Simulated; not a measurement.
# Bands by layer and vacuum level of the (110) face of hcp Y (16-atom slab)

How far below the vacuum do the levels of the (110) face of hcp Y (16-atom slab) lie, and where along the normal do they sit?

Main program and level: unnamed code; DFT, PBEsol, plane-wave PAW, default files, scalar-relativistic.

## 1. The starting structure

Symmetry: P6_3/mmc, No. 194, hexagonal system. Conventional cell: a = 3.647 Å, b = 3.647 Å, c = 5.731 Å, α = 90.00°, β = 90.00°, γ = 120.00°. Nearest to Y lie 12 Y at 3.56 to 3.65 Å.

## 2. The crystal that the slab is cut from

The crystal itself, as given and without relaxation, is the reference for what the surface changes.

Contents of input.yaml:

```yaml
crystal:
  lattice:
    - [3.6474, 0.0, 0.0]
    - [-1.8237, 3.1587410578, 0.0]
    - [0.0, 0.0, 5.7306]
  atoms:
    - { symbol: "Y", position: [0.6666666667, 0.3333333333, 0.75] }
    - { symbol: "Y", position: [0.3333333333, 0.6666666667, 0.25] }
kpoints:
  mp_grid: { grid: [6, 6, 4] }
scf:
  occupations: { method: fermi_dirac, width: 0.05 }
  n_extra_bands: 4
hamiltonian:
  xc: pbesol
  pseudopotentials: { kind: paw }
output:
  forces: true
  stress: true
```

Launch:

```console
$ dft run input.yaml --threads 4 --pin off --max-ram 12288MiB --backend cpu --events-out ev --progress --plain --runs-dir out
```

Numbers of over 12 decimals in the logs are rounded to 6 here.

Log:

```text
scf.n_extra_bands = 4 over 11 filled bands (N_el = 22.0): the run solves 15 bands
Engine: dft, aarch64-unknown-linux-gnu
Pseudopotentials: kind: paw
Pseudopotential: Y, paw, valence charge 11, recommended cutoff 420 eV (normal), Y.paw
Functional definition: PBEsol
  exchange = pbesol_x
  correlation = pbesol_c
Crystal: 2 atoms, lattice volume = 66.023 Å³
Basis set: ecut = 420 eV, 1267 PW (Γ), exchange–correlation on 50×50×80 points (8 copies of the dense FFT grid, shifted against one another)
Bands: 15, of which v1, the nominal top of the filled ones, is band 11 counted from 1 (10 counted from 0)
Symmetry: 24 space group operations
Space group: P63/mmc (ITA 194), of the structure as read, at distance tolerance 4.0e-5 Å
k-points: 21 of 144
Non-local potential: Y, projectors of the file, l = 0: 3, l = 1: 2, l = 2: 2, l = 3: 1
PAW form: soft (Blöchl's): semilocal exchange-correlation on the pseudo side does not see the compensation charge
PAW frozen core: Y, regenerated for the run's functional, and the local potential with it (the file was generated under x = pbe(κ = 0.804, μ = 0.219515), c = pbe(β = 0.066725))
PAW one-centre angular grid: Y, 590 points (default); XC on 64 Gauss nodes
Initial density: superposition of atomic densities (neutral atoms: chi_scale 0, normalization atom), corrected by the library's trained network
Initial wavefunctions: pseudopotential atomic-orbital guess
Functional: x = pbesol(κ = 0.804, μ = 0.123457), c = pbesol(β = 0.046)
SCF iter   1: F=—  HF=-7590.149825 eV  |F-HF|=—  |Δ(HF+E_count)|=         —  Δρ=2.33e-3  dr2=2.75e-3  ethr=1.77e-3  ⟨swp⟩=4.5  Hψ=1396  notcnv=0
preconditioner: auto → Kerker (q_TF=auto, 2.272 Å⁻¹)  [metal: Δε(μ)=0.057 eV  Ē_g=2.542 eV  σ=0.050 eV  W_gap=0.28  n_scr=22 (ndim 8)  ℏωp=11.2 eV  f_vac=0.000  D(μ)=3.83/eV (n_scr^D=34)]
SCF iter   2: F=—  HF=-7590.149312 eV  |F-HF|=—  |Δ(HF+E_count)|=   5.13e-4  Δρ=1.30e-3  dr2=8.87e-4  ethr=1.25e-5  ⟨swp⟩=2.2  Hψ=672  notcnv=0
SCF iter   3: F=—  HF=-7590.149219 eV  |F-HF|=—  |Δ(HF+E_count)|=   9.25e-5  Δρ=2.23e-4  dr2=5.26e-5  ethr=4.03e-6  ⟨swp⟩=1.8  Hψ=364  notcnv=0
SCF iter   4: F=—  HF=-7590.149198 eV  |F-HF|=—  |Δ(HF+E_count)|=   2.12e-5  Δρ=7.99e-5  dr2=3.78e-6  ethr=2.39e-7  ⟨swp⟩=2.7  Hψ=493  notcnv=0
SCF iter   5: F=—  HF=-7590.149197 eV  |F-HF|=—  |Δ(HF+E_count)|=   7.38e-7  Δρ=1.39e-5  dr2=1.04e-7  ethr=1.72e-8  ⟨swp⟩=2.0  Hψ=531  notcnv=0
SCF iter   6: F=-7590.149197 eV  HF=-7590.149197 eV  |F-HF|=2.69e-9  |Δ(HF+E_count)|=   2.17e-8  Δρ=3.16e-6  dr2=5.28e-9  ethr=4.55e-10  ⟨swp⟩=3.8  Hψ=916  notcnv=0
SCF 1 converged in 6 iterations: F = -7590.149197 eV  dr2 = 5.28e-9
  greatest PAW one-centre occupation: 0.993 electrons in one spin orbital (limit 2), on the Y atom at site 1 (counted from 0), in its partial waves of l = 0
SCF converged after 6 iterations
Free energy (F): -7590.149197 eV
Harris-Foulkes:  -7590.149197 eV  (|F-HF|=2.69e-9)
Internal energy: -7590.117472 eV  (E = F + TS)
E sigma→0 (E₀):  -7590.133335 eV
Entropy (-TS):   -0.031726 eV (-15.863 meV/atom)
Fermi energy:    9.203908 eV
--- Per-component energies (eV) ---
  E_band       = -246.663418
  E_kinetic    = 608.056593
  E_local      = -1234.844793  (includes V_loc(G=0)·N_el)
  E_nonlocal   = 103.441169
  E_hartree    = 390.328943
  E_xc         = -342.183457
  E_vxc        = -394.671563  (∫ρ·V_xc dr)
  E_paw        = -5546.864362  (= ΣΔE_a)
  E_vpaw       = -109.300587  (= ΣTr[D̂ρ^β])
  E_aug_tail   = 0.000005  (compensation charges beyond the density's cutoff)
  E_ewald      = -1568.349115
  E_core_change = 0.297546  (= ΣΔE_core)
  E_smearing   = -0.031726  (= −TS)
  E_closure    = 0.000000  (closes the sum)
  Σ components = -7590.149197   (vs F -7590.149197, Δ=0.00e0)
--- Forces (eV/Å), atoms counted from 1 ---
  atom   1  Y      0.00000000     0.00000000     0.00000000
  atom   2  Y      0.00000000    -0.00000000    -0.00000000
  max |Σ_I F_I| component: 1.85e-17 eV/Å
--- Stress (GPa, compression-positive) ---
       -1.657531       0.000000       0.000000
       -0.000000      -1.657531      -0.000000
        0.000000      -0.000000      -2.644611
  P = ⅓ Tr σ = -1.9866 GPa (-19.866 kbar)
```

It took 0.47 s on 4 threads of Arm Neoverse V1, shared host; peak memory 0.31 GiB; 1.3 s of CPU time.

Numbers from this step:

```
free energy             : -7590.1492 eV
energy at zero smearing : -7590.1333 eV
smearing term TS        : 0.03173 eV
Fermi energy            : 9.204 eV
symmetry operations     : 24
pressure                : -1.987 GPa
```

At -2.0 GPa the cell is away from the equilibrium volume of this level: left free, it would shrink.

## 3. Relaxation

System of this step: Y. The cell holds 16 atoms: 16 Y. Cell: a = 5.731 Å, b = 6.317 Å, c = 28.766 Å, α = 90.0°, β = 90.0°, γ = 90.0°. It derives from Y. How the cell was made: stoichiometric; both faces alike. Regions: L1, 2 atoms (2 Y); L2, 2 atoms (2 Y); L3, 2 atoms (2 Y); mid, 4 atoms (4 Y); rest, 6 atoms (6 Y). Vacuum lies along c.

The cut or typed positions aren't at rest, and spectra shift with geometry, so the relaxation comes first. 4 atoms are held to stand for the bulk.

Contents of input.yaml:

```yaml
crystal:
  lattice:
    - [5.7306, 0.0, 0.0]
    - [0.0, 6.3174821156, 0.0]
    - [0.0, 0.0, 28.7659000001]
  atoms:
    - { symbol: "Y", position: [0.75, 0.333333333, 0.721892936] }
    - { symbol: "Y", position: [0.25, 0.666666667, 0.721892936] }
    - { symbol: "Y", position: [0.75, 0.833333333, 0.658494954] }
    - { symbol: "Y", position: [0.25, 0.166666667, 0.658494954] }
    - { symbol: "Y", position: [0.75, 0.333333333, 0.595096972] }
    - { symbol: "Y", position: [0.25, 0.666666667, 0.595096972] }
    - { symbol: "Y", position: [0.75, 0.833333333, 0.531698991] }
    - { symbol: "Y", position: [0.25, 0.166666667, 0.531698991] }
    - { symbol: "Y", position: [0.75, 0.333333333, 0.468301009] }
    - { symbol: "Y", position: [0.25, 0.666666667, 0.468301009] }
    - { symbol: "Y", position: [0.75, 0.833333333, 0.404903028] }
    - { symbol: "Y", position: [0.25, 0.166666667, 0.404903028] }
    - { symbol: "Y", position: [0.75, 0.333333333, 0.341505046] }
    - { symbol: "Y", position: [0.25, 0.666666667, 0.341505046] }
    - { symbol: "Y", position: [0.75, 0.833333333, 0.278107064] }
    - { symbol: "Y", position: [0.25, 0.166666667, 0.278107064] }
kpoints:
  mp_grid: { grid: [6, 6, 1] }
scf:
  occupations: { method: fermi_dirac, width: 0.05 }
  n_extra_bands: 13
hamiltonian:
  xc: pbesol
  pseudopotentials: { kind: paw }
output:
  forces: true
  write_potential: true
  volumetric_format: []
relax:
  f_tol: 0.03
  max_steps: 45
  constraints: [{ sites: [6, 7, 8, 9] }]
```

Log:

```text
[...]
Crystal: 16 atoms, lattice volume = 1041.411 Å³
Basis set: ecut = 420 eV, 20387 PW (Γ), exchange–correlation on 80×90×400 points (8 copies of the dense FFT grid, shifted against one another)
Bands: 101, of which v1, the nominal top of the filled ones, is band 88 counted from 1 (87 counted from 0)
Symmetry: 8 space group operations
[...]
k-points: 16 of 36
[...]
SCF iter   1: F=—  HF=-60715.876400 eV  |F-HF|=—  |Δ(HF+E_count)|=         —  Δρ=3.38e-3  dr2=2.23e0  ethr=1.77e-3  ⟨swp⟩=10.3  Hψ=7375  notcnv=0
[...]
SCF iter   6: F=-60715.826096 eV  HF=-60715.826096 eV  |F-HF|=1.68e-7  |Δ(HF+E_count)|=   9.49e-6  Δρ=1.22e-5  dr2=4.19e-6  ethr=1.28e-8  ⟨swp⟩=16.2  Hψ=17488  notcnv=0
SCF 1 converged in 6 iterations: F = -60715.826096 eV  dr2 = 4.19e-6
[...]
relax step   1: F+E_penalty+E_count = -60715.82609585 eV  Δ(F+E_penalty+E_count) = +0.000e0 eV  max|allowed force component| = 4.648e-1 eV/Å  Δτ_max = 0.0000 Å  (6 SCF iters, dr2 threshold 2.25e-5 eV, accepted)
[...]
iter 1 solved again at ethr=2.42e-3 eV; its pass at ethr=3.10e-3 eV (dr2=4.26e0 eV) is discarded
[...]
SCF iter   7: F=-60716.088418 eV  HF=-60716.088419 eV  |F-HF|=1.29e-6  |Δ(HF+E_count)|=   2.61e-6  Δρ=1.01e-5  dr2=2.84e-6  ethr=7.67e-9  ⟨swp⟩=15.4  Hψ=16815  notcnv=0
SCF 2 converged in 7 iterations: F = -60716.088418 eV  dr2 = 2.84e-6
relax step   2: F+E_penalty+E_count = -60716.08841816 eV  Δ(F+E_penalty+E_count) = -2.623e-1 eV  max|allowed force component| = 6.443e-2 eV/Å  Δτ_max = 0.1925 Å  (7 SCF iters, dr2 threshold 1.35e-5 eV, accepted)
[...]
SCF iter   8: F=-60716.102706 eV  HF=-60716.102706 eV  |F-HF|=3.42e-8  |Δ(HF+E_count)|=   1.68e-7  Δρ=1.90e-6  dr2=7.78e-8  ethr=5.68e-11  ⟨swp⟩=12.9  Hψ=12381  notcnv=0
SCF 3 converged in 8 iterations: F = -60716.102706 eV  dr2 = 7.78e-8
relax step   3: F+E_penalty+E_count = -60716.10270608 eV  Δ(F+E_penalty+E_count) = -1.429e-2 eV  max|allowed force component| = 2.207e-2 eV/Å  Δτ_max = 0.0667 Å  (8 SCF iters, accepted)
NSCF: frozen V_eff on 16 k-points
the band table was solved once a step of the walk had ended and its energy, with any forces and stress, was formed, with the checks that follow a solve (7686 applications of the Hamiltonian). They found nothing against the state; the energy, forces and stress were not computed again (output.eigenvalues in the input reference)
WARN: The output density's exchange-correlation potential varies sharply where the density is thin. Do not read a vacuum level from v_tot or v_xc, or from such a field of the output density. On a cell that repeats whose density bears no net charge and no dipole along the vacuum's axis use v_es (v_loc + v_h of the components); under efield.dipole_correction with no amplitude use v_es + v_field, which holds any externa [...]
SCF converged after 8 iterations
Free energy (F): -60716.102706 eV
[...]
Internal energy: -60715.853277 eV  (E = F + TS)
E sigma→0 (E₀):  -60715.977992 eV
Entropy (-TS):   -0.249429 eV (-15.589 meV/atom)
Fermi energy:    3.201973 eV
[...]
--- Forces (eV/Å), atoms counted from 1 ---
  atom   1  Y     -0.00000000    -0.02206891     0.01161463
  atom   2  Y     -0.00000000     0.02206891     0.01161463
  atom   3  Y     -0.00000000     0.01740380     0.00676995
  atom   4  Y      0.00000000    -0.01740380     0.00676995
  atom   5  Y      0.00000000     0.00899831     0.01395557
  atom   6  Y      0.00000000    -0.00899831     0.01395557
  atom   7  Y      0.00000000     0.01936124    -0.17384105
  atom   8  Y      0.00000000    -0.01936124    -0.17384105
  atom   9  Y      0.00000000     0.01936124     0.17384105
  atom  10  Y      0.00000000    -0.01936124     0.17384105
  atom  11  Y      0.00000000     0.00899831    -0.01395557
  atom  12  Y      0.00000000    -0.00899831    -0.01395557
  atom  13  Y     -0.00000000     0.01740380    -0.00676995
  atom  14  Y      0.00000000    -0.01740380    -0.00676995
  atom  15  Y     -0.00000000    -0.02206891    -0.01161463
  atom  16  Y     -0.00000000     0.02206891    -0.01161463
  max |Σ_I F_I| component: 1.13e-17 eV/Å
--- Band table (eV; the first three rows and the last of 16) ---
  k-point 0: bands = [... 84 lower, 2.8577, 2.9072, 2.9221, 2.9641, 2.9897, 3.1644, 3.2354, 3.3924, ... 9 higher]
  k-point 1: bands = [... 84 lower, 2.8853, 2.8877, 2.9058, 2.9684, 3.0571, 3.1569, 3.2750, 3.3645, ... 9 higher]
  k-point 2: bands = [... 84 lower, 2.7987, 2.8728, 2.9935, 3.0286, 3.1524, 3.1573, 3.2566, 3.3523, ... 9 higher]
  k-point 15: bands = [... 84 lower, 3.3071, 3.3071, 3.3071, 3.3071, 3.3991, 3.3991, 3.3991, 3.3991, ... 9 higher]
--- Relaxed structure (3 steps of the walk, 3 accepted, 0 SCFs on fresh bases) ---
  F+E_penalty+E_count = -60716.10270608 eV   max|allowed force component| = 2.207e-2 eV/Å
  atoms:
    - { symbol: Y, position: [0.75, 0.322427, 0.713210] }
    - { symbol: Y, position: [0.25, 0.677573, 0.713210] }
    - { symbol: Y, position: [0.75, 0.827526, 0.653412] }
    - { symbol: Y, position: [0.25, 0.172474, 0.653412] }
    - { symbol: Y, position: [0.75, 0.330737, 0.593860] }
    - { symbol: Y, position: [0.25, 0.669263, 0.593860] }
    - { symbol: Y, position: [0.75, 0.833333333, 0.531698991] }
    - { symbol: Y, position: [0.25, 0.166666667, 0.531698991] }
    - { symbol: Y, position: [0.75, 0.333333, 0.468301] }
    - { symbol: Y, position: [0.25, 0.666666667, 0.468301] }
    - { symbol: Y, position: [0.75, 0.830737, 0.406140] }
    - { symbol: Y, position: [0.25, 0.169263, 0.406140] }
    - { symbol: Y, position: [0.75, 0.327526, 0.346588] }
    - { symbol: Y, position: [0.25, 0.672474, 0.346588] }
    - { symbol: Y, position: [0.75, 0.822427, 0.286790] }
    - { symbol: Y, position: [0.25, 0.177573, 0.286790] }
```

Run time: 93 s. Hardware: 4 threads; peak memory 3 GiB.

Relaxation path:

```tsv
step	energy less that of the first step (eV)	largest force component (eV/Å)
1	0.0000	0.4648
2	-0.2623	0.0644
3	-0.2766	0.0221
```

Forces are held to the 8 operations that the run works with; a distortion that breaks them can't arise in this run.

The atoms that moved most (Å):

```tsv
atom	dx	dy	dz	length
Y15	0.000	-0.069	0.250	0.259
Y16	0.000	0.069	0.250	0.259
Y2	0.000	0.069	-0.250	0.259
Y1	0.000	-0.069	-0.250	0.259
Y14	0.000	0.037	0.146	0.151
Y4	0.000	0.037	-0.146	0.151
Y13	0.000	-0.037	0.146	0.151
Y3	0.000	-0.037	-0.146	0.151
```

The relaxed structure:

```xyz
16
Lattice="5.7306 0.0000 0.0000 0.0000 6.3175 0.0000 0.0000 0.0000 28.7659" Properties=species:S:1:pos:R:3
Y     4.2980    2.0369   20.5161
Y     1.4326    4.2806   20.5161
Y     4.2980    5.2279   18.7960
Y     1.4326    1.0896   18.7960
Y     4.2980    2.0894   17.0829
Y     1.4326    4.2281   17.0829
Y     4.2980    5.2646   15.2948
Y     1.4326    1.0529   15.2948
Y     4.2980    2.1058   13.4711
Y     1.4326    4.2117   13.4711
Y     4.2980    5.2482   11.6830
Y     1.4326    1.0693   11.6830
Y     4.2980    2.0691    9.9699
Y     1.4326    4.2483    9.9699
Y     4.2980    5.1957    8.2498
Y     1.4326    1.1218    8.2498
```

Numbers from this step:

* free energy: -60716.1027 eV
* energy at zero smearing: -60715.9780 eV
* smearing term TS: 0.2494 eV
* Fermi energy: 3.202 eV
* symmetry operations: 8
* work function, upper face: 3.067 eV
* work function, lower face: 3.067 eV

The relaxation ends 17 meV an atom lower, with a largest force component of 0.022 eV/Å on the free atoms.

[end of part 1 of 4]

[Logs are printed without paths, hosts, clocks, repeated set-up lines and the standing remarks that a program may print on its own settings, such as how far it seeks lower states.]

[Hosts, paths, dates, database ids (printed as entryN), source tags and the programs' standing remarks are cut or masked in the printed files.]

[Maps of the electrostatic potential energy from the program leave out the sawtooth potential of an applied field or a dipole correction, so their vacuum need not be flat; work functions include it.]
